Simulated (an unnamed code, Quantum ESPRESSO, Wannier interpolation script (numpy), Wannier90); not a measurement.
## Spin Hall response of GaIr

Wanted: a Wannier model of GaIr with spin–orbit coupling and its spin Hall conductivity.

Program: the unnamed code. Level of theory: PBE, plane waves, spinors with spin–orbit coupling; Wannier interpolation. Results are calculated unless marked as measured.

Report form: the programs' logs are mostly left out.

### Step 1. The structure

The structure is cubic, space group Pm-3m (No. 221). Conventional cell: a = 3.004 Å, b = 3.004 Å, c = 3.004 Å, α = 90.00°, β = 90.00°, γ = 90.00°. Nearest to Ga lie 8 Ir at 2.60 Å. Nearest to Ir lie 8 Ga at 2.60 Å. Farther neighbours are not listed.

The cell is taken from the Crystallography Open Database. 

### Step 2. Self-consistent run

A spin Hall current needs spin–orbit coupling here, so the states are spinors from the start. The run fixes the density and the energy scale for the windows of the Wannier step. A path through the zone is solved too, as a test for the model.

input.yaml reads:

```yaml
crystal:
  lattice:
    - [3.004, 0.0, 0.0]
    - [0.0, 3.004, 0.0]
    - [0.0, 0.0, 3.004]
  atoms:
    - { symbol: Ga, position: [0.0, 0.0, 0.0] }
    - { symbol: Ir, position: [0.5, 0.5, 0.5] }
kpoints:
  mp_grid: { grid: [7, 7, 7] }
  band_path:
    path:
      - [0.0, 0.0, 0.0]
      - [0.0, 0.5, 0.0]
      - [0.5, 0.5, 0.0]
      - [0.0, 0.0, 0.0]
      - [0.5, 0.5, 0.5]
      - [0.0, 0.5, 0.0]
    npoints: 15
scf:
  occupations: { method: fermi_dirac, width: 0.05 }
  n_extra_bands: 16
  max_iter: 120
hamiltonian:
  xc: pbe
  pseudopotentials: { kind: nc_fr }
magnetization:
  noncollinear: true
  spin_orbit: true
basis:
  ecutwfc: 870.0
output:
  write_bands: true
  eigenvalues: true
checkpoint:
  write: ck
```

Started as:

```
dft run input.yaml --threads 2 --pin off --max-ram 6144MiB --backend cpu --events-out ev --progress --plain --runs-dir out
```

Wall time 17 s (2 threads of Arm Neoverse V2, shared host); peak memory 0.47 GiB.

Read from the output:

| Quantity | Value |
| --- | --- |
| Fermi energy | 21.98 eV |

The run, held to time reversal, converged; its Fermi energy lies at 21.98 eV on this program's zero.

The cutoff lies under the one recommended for these potentials, to save time; total energies need not be converged at it.

### Step 3. Overlaps and projections

The dense sums are done on a tight-binding model made from this coarse mesh. The frozen window covers the Fermi energy, where the model has to be best; the outer window reaches high to give the trial orbitals states to project on.

Trial orbitals: Ga 4s, Ga 4p, Ir 6s, Ir 6p and Ir 5d (26 spinor functions). The windows are counted from the Fermi energy of the run before: outer to 43.8 eV above it, frozen to 3.0 eV.

input.yaml, the sections that differ from step 2:

```yaml
kpoints:
  mp_grid: { grid: [7, 7, 7] }
checkpoint:
  read: ck
  post_process_only: true
output:
  wannier:
    kmesh: [5, 5, 5]
    projections:
      - { species: Ga, l: s, shell: 4 }
      - { species: Ga, l: p, shell: 4 }
      - { species: Ir, l: s, shell: 6 }
      - { species: Ir, l: p, shell: 6 }
      - { species: Ir, l: d, shell: 5 }
    seedname: w
    disentanglement: { window: [8.82, 65.74], frozen_window: [8.82, 24.98] }
# crystal, scf, hamiltonian, magnetization, basis: as in step 2
```

It took 33 s on 2 threads; peak memory 0.98 GiB; 63 s of CPU time.

The run warns that some states missed the solver's threshold; the test on the path below shows whether that reached the model.

The run wrote the overlaps, projections and energies for the next step.

### Step 4. Interpolation on dense meshes

The spin Berry curvature peaks sharply where spin–orbit coupling splits states near the Fermi energy, so the sum is repeated on finer meshes, and a temperature smooths the occupation step.

A script picks the subspace from the projections, lowers the spread by a short descent, and takes spin and orbital operators from the orthonormalised projections. Pairs of states closer than 0.02 eV are damped in the spin and orbital sums (the key broadening serves the optics alone). Meshes are rounded to multiples of the Wannier mesh, and the results are averaged over the point group, which imposes its zeros and equalities. The tops of the windows are set anew from the energies on the Wannier mesh. 

berry.in reads:

```
seed = w
model = projections
fermi_energy = 21.98055
temperature = 100
threads = 2
electrons = 12
meshes = 35 35 35  70 70 70  105 105 105
reduce_mesh = true
outer_window = 8.82 65.23
frozen_window = 8.82 24.98
subspace_iterations = 15
spread_steps = 150
start = atomic
broadening = 0.1
bands_file = bands.tsv
path = 0 0 0  0 0.5 0  0.5 0.5 0  0 0 0  0.5 0.5 0.5  0 0.5 0
check_window = 1.5
```

Started as:

```
python berry.py berry.in
```

Wall time 63 s (2 threads); peak memory 0.43 GiB; 2 min of CPU time.

Counting electrons on the dense mesh moves the Fermi energy by +121 meV from the typed one; the mesh and smearing of the self-consistent run and the miss of the model all enter. All sums of the script use the moved value.

The model follows the run's bands within 1.5 eV of the Fermi energy to 26 meV r.m.s. and 120 meV at worst, inside the 50 and 400 meV that were set as limits.

Wannier model against the run's bands. The electronic bands at the labelled points (eV, zero at the Fermi level of the self-consistent run; # counts the bands kept):

| point | #5 | #6 | #7 | #8 | #9 | #10 | #11 | #12 |
| --- | --- | --- | --- | --- | --- | --- | --- | --- |
| Γ | -1.67 | -1.67 | -1.67 | -1.67 | -0.92 | -0.92 | 3.65 | 3.65 |
| 0.53 of the way | -3.16 | -3.16 | -2.70 | -2.70 | -1.32 | -1.32 | 0.43 | 0.43 |
| X | -3.96 | -3.96 | -3.46 | -3.46 | -1.32 | -1.32 | 0.38 | 0.38 |
| 0.53 of the way | -3.59 | -3.59 | -3.07 | -3.07 | -2.05 | -2.05 | 0.30 | 0.30 |
| M | -3.07 | -3.07 | -2.84 | -2.84 | -2.51 | -2.51 | -0.13 | -0.13 |
| 0.53 of the way | -3.79 | -3.79 | -2.63 | -2.63 | -1.95 | -1.95 | 1.82 | 1.82 |
| Γ | -1.67 | -1.67 | -1.67 | -1.67 | -0.92 | -0.92 | 3.65 | 3.65 |
| 0.53 of the way | -3.78 | -3.78 | -2.88 | -2.88 | -2.72 | -2.72 | 3.02 | 3.02 |
| R | -1.60 | -1.60 | -0.07 | -0.07 | -0.07 | -0.07 | 2.33 | 2.33 |
| 0.47 of the way | -3.38 | -3.38 | -2.49 | -2.49 | -0.52 | -0.52 | 0.62 | 0.62 |
| X | -3.96 | -3.96 | -3.46 | -3.46 | -1.32 | -1.32 | 0.38 | 0.38 |

The same for DFT:

| point | #5 | #6 | #7 | #8 | #9 | #10 | #11 | #12 |
| --- | --- | --- | --- | --- | --- | --- | --- | --- |
| Γ | -1.67 | -1.67 | -1.67 | -1.67 | -0.92 | -0.92 | 3.05 | 3.05 |
| X | -3.96 | -3.96 | -3.45 | -3.45 | -1.32 | -1.32 | 0.36 | 0.36 |
| M | -3.19 | -3.19 | -2.83 | -2.83 | -2.51 | -2.51 | -0.14 | -0.14 |
| Γ | -1.67 | -1.67 | -1.67 | -1.67 | -0.92 | -0.92 | 3.05 | 3.05 |
| R | -1.64 | -1.64 | -0.06 | -0.06 | -0.06 | -0.06 | 2.14 | 2.14 |
| X | -3.96 | -3.96 | -3.45 | -3.45 | -1.32 | -1.32 | 0.36 | 0.36 |

On the meshes from coarse to fine the spin Hall component z:xy at 100 K reads 702, 654 and 652 (hbar/e) S/cm. The last step changes it by under 1 %, so at the Fermi energy the sum has settled for this model.

T = 100 K, mesh [105, 105, 105]. Spin Hall conductivity, z:xy = x:yz = y:zx against shift of the Fermi energy, zero at the neutral filling:

| shift of the Fermi energy (eV) | spin Hall conductivity, z:xy = x:yz = y:zx ((hbar/e) S/cm) |
| --- | --- |
| -1.50 | 223 |
| -1.40 | 192 |
| -1.35 | 181 |
| -1.25 | 167 |
| -1.20 | 167 |
| -1.10 | 195 |
| -1.00 | 206 |
| -0.95 | 215 |
| -0.85 | 243 |
| -0.75 | 302 |
| -0.70 | 312 |
| -0.60 | 331 |
| -0.55 | 349 |
| -0.45 | 387 |
| -0.35 | 476 |
| -0.30 | 486 |
| -0.20 | 527 |
| -0.10 | 601 |
| -0.05 | 645 |
| 0.00 | 652 |
| 0.05 | 637 |
| 0.10 | 606 |
| 0.20 | 552 |
| 0.30 | 548 |
| 0.35 | 561 |
| 0.45 | 618 |
| 0.55 | 606 |
| 0.60 | 563 |
| 0.70 | 476 |
| 0.75 | 429 |
| 0.85 | 414 |
| 0.95 | 452 |
| 1.00 | 472 |
| 1.10 | 503 |
| 1.20 | 531 |
| 1.25 | 541 |
| 1.35 | 541 |
| 1.40 | 535 |
| 1.50 | 518 |

Lorentzian half width 0.1 eV; sound only where both levels lie in the frozen window. The interband conductivity, Re xx = Re yy = Re zz by photon energy:

photon energy (eV), interband conductivity, Re xx = Re yy = Re zz (S/cm) and a bar from the least value:
```
   0.0000       1576 
   0.2500       1629 
   0.5000       1718 #
   0.7500       3834 #############
   1.0000       4099 ##############
   1.2500       4354 ################
   1.5000       4449 ################
   1.7500       4654 #################
   2.0000       4935 ###################
   2.2500       5318 #####################
   2.5000       5624 #######################
   2.7500       5245 #####################
   3.0000       5466 ######################
   3.2500       5930 ########################
   3.5000       6943 ##############################
   3.7500       5840 ########################
   4.0000       5620 #######################
   4.2500       6041 #########################
   4.5000       5445 ######################
   4.7500       4908 ###################
   5.0000       4718 ##################
   5.2500       4888 ###################
   5.5000       4867 ##################
   5.7500       4920 ###################
   6.0000       5251 #####################
```

### Step 5. Another try

This run tests a mistake that is easy to make.

berry.in: that of step 4 with these lines changed.

```diff
@@ -6,6 +6,5 @@
 electrons = 12
-meshes = 35 35 35  70 70 70  105 105 105
+meshes = 35 35 35  70 70 70
 reduce_mesh = true
 outer_window = 8.82 65.23
-frozen_window = 8.82 24.98
 subspace_iterations = 15
@@ -14,2 +13,3 @@
 broadening = 0.1
+frozen_window = 8.82 46.15
 bands_file = bands.tsv
```

Started as:

```
python berry.py berry.in
```

Run time: 1.7 s. Hardware: 2 threads; peak memory 0.43 GiB.

The run ended with an error.

The program's message: “Error: more frozen states than functions at some k-point”

The change that led to it: frozen_window = "8.82 46.15".

Every frozen state needs a function of its own, and at some k-point this window holds more states than there are functions. The top of the frozen window has to come down.

### Step 6. A variant

input.yaml: that of step 3 with these lines changed.

```diff
@@ -35,2 +35,10 @@
     seedname: w
-    disentanglement: { window: [8.82, 65.74], frozen_window: [8.82, 24.98] }
+    disentanglement:
+      window: [8.82, 65.74]
+      frozen_window: [8.82, 64.74]
+      conv_tol: 1.0e-07
+      mix: 1.0
+    minimise: true
+    conv_tol: 1.0e-05
+    max_iter: 1500
+    write_tb: true
```

Started as:

```
dft run input.yaml --threads 2 --pin off --max-ram 6144MiB --backend cpu --events-out ev --progress --plain --runs-dir out
```

Wall time 33 s (2 threads); peak memory 0.98 GiB.

The run ended with an error.

The program's message: “Error: <dir> frozen window holds 56 > num_wann = 26 bands at ik = 0 (ik counts from 0, the k-points of the .win, .mmn and .eig files from 1)”

The fault put into the input: frozen window far too high.

Every frozen state needs a function of its own; a window this high holds far more states than there are functions. It has to end a few eV above the Fermi energy.

### Step 7. A check by hand

The volume an atom is 13.55 Å³, and its cube root, d = 2.38 Å, serves as a length scale. One conductance quantum over that length gives (e²/h)/d = 3.874×10⁻⁵ S / 2.38×10⁻⁸ cm = 1628 S/cm. The computed 652 (ħ/e) × S/cm is 0.40 of that. For a sample with a resistivity of 50 μΩ cm (σ = 2×10⁴ S/cm, a value assumed for the example) the spin Hall angle, θ = (2e/ħ) σ_s/σ, would be 2 × 652/20000 = 6.5 %; authors who leave out the factor 2 quote half of that.

### Step 8. Summary of results

* spin Hall conductivity z:xy (spin:current,field) at 100 K: 652 (hbar/e) S/cm
* Wannier functions: 26, miss along the path 26 meV r.m.s. near the Fermi energy

What this shows: The spin Hall conductivity z:xy is 652 (hbar/e) S/cm, a sizeable value. Within ±1.0 eV this spin Hall component is largest in size, about 652, with the Fermi energy shifted by 0.00 eV; away from zero shift the mesh wasn't checked. Only the intrinsic part is computed; wherever there are carriers, scattering adds side-jump and skew parts of either sign.

[Logs and program files are shortened in this print: banners, set-up blocks, solver, clock and traceback lines can be left out without a mark of their own.]

[Logs are printed without paths, hosts, clocks, repeated set-up lines and the standing remarks that a program may print on its own settings, such as how far it seeks lower states.]

[Hosts, paths, dates, database ids (printed as entryN), source tags and the programs' standing remarks are cut or masked in the printed files.]

[Where a cell is said to come from a database of computed structures, the database is the Materials Project.]

[Lattice constants of own cells that a recipe calls measured were typed without a cited source.]

[This study's Quantum ESPRESSO runs used version 7.5.]
